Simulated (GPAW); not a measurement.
Consider NiSn (P6_3/mmc).

```cif
data_structure
_symmetry_space_group_name_H-M 'P 1'
_symmetry_Int_Tables_number 1
_cell_length_a 4.0480
_cell_length_b 4.0480
_cell_length_c 5.1230
_cell_angle_alpha 90.000
_cell_angle_beta 90.000
_cell_angle_gamma 120.000
_cell_volume 72.70
loop_
_atom_site_label
_atom_site_type_symbol
_atom_site_fract_x
_atom_site_fract_y
_atom_site_fract_z
_atom_site_occupancy
Sn1 Sn 0.66667 0.33333 0.75000 1
Sn2 Sn 0.33333 0.66667 0.25000 1
Ni3 Ni 0.00000 0.00000 0.50000 1
Ni4 Ni 0.00000 0.00000 0.00000 1
```

Absorber: atom 1, with 6 Ni at 2.67 Å (6-fold, site symmetry -6m2). Method: GPAW, revPBE, excited-electron core hole (neutral cell), 12-atom cell with 6.5 Å between holes, 5×5×5 k points, dipole transitions, Gaussian full width 8.49 eV.

Predict the near-edge structure at the Sn K edge.

Main maxima up to 30 eV above the zero (height): 6.0 eV (1.08). A K edge sees empty p states on the absorber. 

The Sn K spectrum (energy from the lowest empty level; intensity scaled to a mean of 1 over the first 20 eV; polarised curves are means over the symmetry-equivalent atoms):

```
E (eV)  isotropic  ε ⊥ c  ε ∥ c
  -2.0       0.36   0.33   0.42
  -1.0       0.49   0.45   0.56
   0.0       0.62   0.58   0.72
   1.0       0.76   0.71   0.86
   2.0       0.88   0.82   0.98
   3.0       0.97   0.92   1.06
   4.0       1.04   1.00   1.10
   5.0       1.07   1.05   1.10
   6.0       1.08   1.09   1.06
   7.0       1.07   1.10   1.01
   8.0       1.06   1.11   0.97
   9.0       1.05   1.11   0.93
  10.0       1.05   1.11   0.91
  11.0       1.04   1.11   0.92
  12.0       1.05   1.10   0.94
  13.0       1.05   1.08   0.98
  14.0       1.04   1.06   1.01
  15.0       1.03   1.03   1.04
  16.0       1.02   1.00   1.05
  17.0       0.99   0.96   1.06
  18.0       0.97   0.93   1.05
  19.0       0.95   0.90   1.04
  20.0       0.93   0.88   1.02
  21.0       0.91   0.86   0.99
  22.0       0.89   0.85   0.96
  23.0       0.87   0.85   0.92
  24.0       0.85   0.85   0.87
  25.0       0.84   0.85   0.82
  26.0       0.82   0.85   0.78
  27.0       0.81   0.85   0.74
  28.0       0.81   0.85   0.72
  29.0       0.81   0.85   0.71
  30.0       0.81   0.86   0.72
  31.0       0.82   0.86   0.74
  32.0       0.83   0.86   0.77
```

The hole lies in one spin channel, while the script sums the empty states of both and takes the lower zero; where the two channels are split, this blurs and shifts the curve. The script folds with a Gaussian, whereas the core hole's own line is a Lorentzian, so the onset is too steep and the first peak too high. The starting moments shrank to 0.00 μB or less, so this is hardly a magnetic state. The structure is a published determination, not relaxed.

Wall times of the underlying runs (GPAW, revPBE, spin-polarised, NiSn, cutoff 430 eV), all on 4 MPI ranks of Arm Neoverse V2, shared host:

| run | atoms | k-mesh | spectrum's k-mesh | empty bands | core hole | wall time |
| --- | --- | --- | --- | --- | --- | --- |
| SCF | 4 | 7×7×5 | – | – | – | 39 s |
| core-level spectrum | 12 | 5×5×5 | 5×5×5 | 162 | XCH | 23 min |

[Banner, clock and machine lines of the logs are left out without a mark of their own.]

[Logs are printed without paths, hosts, clocks, repeated set-up lines and the standing remarks that a program may print on its own settings, such as how far it seeks lower states.]

[Hosts, paths, dates, database ids (printed as entryN), source tags and the programs' standing remarks are cut or masked in the printed files.]

[Lists of maxima count a maximum above −3 eV only where it reaches 4 % of the highest in the window and stands out from its surroundings by 2 % of it (1.5 % where it reaches 55 %); shoulders and weaker maxima are passed over, and of the rest the first, up to two pre-edge ones and the few strongest are named.]
